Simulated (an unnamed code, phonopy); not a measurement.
# Germanium: optical frequency at Gamma without the LO-TO term against V/V0, fitted and tested on a withheld row

System: Germanium, 2 Ge in the cell, space group Fd-3m. Cell as run: a = 3.975, b = 3.975, c = 3.975 Å, angles 60.0, 60.0, 60.0°, 2 atoms. From the study “Ge (Germanium, Fd-3m): a volume series of phonon spectra”.

Method: DFT LDA, scalar-relativistic, plane waves, PAW; PAW set soft_1 (unnamed code). Settings shared by all rows: cutoff 420 eV. This functional closes the gap of a crystal that is a semiconductor, so the runs use smearing; on a Γ-centred mesh partly filled states at the band edge can then soften the optical modes and make the results hang on the k-mesh, which was not tested here. The gap is near zero in part of this series and the runs use smearing, so partly filled states at the band edge can make or hide a soft mode on these k-meshes; denser meshes were not tried.

Results; the value marked ? is withheld:

```
 V/V0  optical frequency at Gamma without the LO-TO term (cm⁻¹)
 0.97                                                    301.66
0.985                                                         ?
    1                                                    289.44
1.015                                                    283.53
 1.03                                                    277.83
 1.05                                                    270.46
```

**Question.** Choose a law, fit it, and give the withheld optical frequency at Gamma without the LO-TO term (V/V0 = 0.985).

**Law.** A mode with a constant Grüneisen parameter γ obeys ln ω = const − γ ln V, a straight line in u = ln(V/1.015). In symbols, ln ω = c0 + c1 u, with optical frequency at Gamma without the LO-TO term in cm⁻¹.

**Fit.** Least squares on 5 rows: the means are -0.002333 for u and 5.65032 for ln ω; the sums about the means are Sxx = 0.00361546 and Sxy = -0.00498104. So c1 = Sxy/Sxx = -1.3777 and c0 = 5.65032 − c1 × (-0.002333) = 5.64711.

```
 V/V0          u    ln ω  computed      fit  computed − fit
 0.97  -0.045348  5.7093    301.66  301.746          -0.086
    1  -0.014889  5.6679    289.44  289.346           0.094
1.015          0  5.6473    283.53  283.471           0.059
 1.03    0.01467  5.6270    277.83  277.799           0.031
 1.05   0.033902  5.6001    270.46  270.535          -0.075
```

The slope gives γ = −c1 = 1.38: the frequency falls as the cell expands.

**Prediction.** At V/V0 = 0.985, u = -0.030002, the fit gives ln ω = 5.6884, so the law predicts 295.433 cm⁻¹. The computed value is 295.55 cm⁻¹, 0.117 above the prediction (under 0.1 % of it). The row lies between fitted rows, so this is an interpolation.

Wall times in the study that this comes from, which may hold more runs than are used here (unnamed code, LDA, Ge, 2 atoms, cutoff 420 eV), all on 8 threads of Arm Neoverse V2, shared host:

| run | k-mesh | q-mesh | runs | wall time |
| --- | --- | --- | --- | --- |
| SCF | 6×6×6 | – | 1 | 0.75 s |
| cell relaxation | 14×14×14 | – | 1 | 2.4 s |
| cell relaxation | 16×16×16 | – | 1 | 1.7 s |
| DFPT phonons | 16×16×16 | 4×4×4 | 6 | 3 to 3.1 min each |
| SCF | 16×16×16 | – | 5 | 0.82 to 1.3 s each |

[Logs are printed without paths, hosts, clocks, repeated set-up lines and the standing remarks that a program may print on its own settings, such as how far it seeks lower states.]

[Hosts, paths, dates, database ids (printed as entryN), source tags and the programs' standing remarks are cut or masked in the printed files.]

[A step with changed settings may run another functional than the one named; its input shows which.]
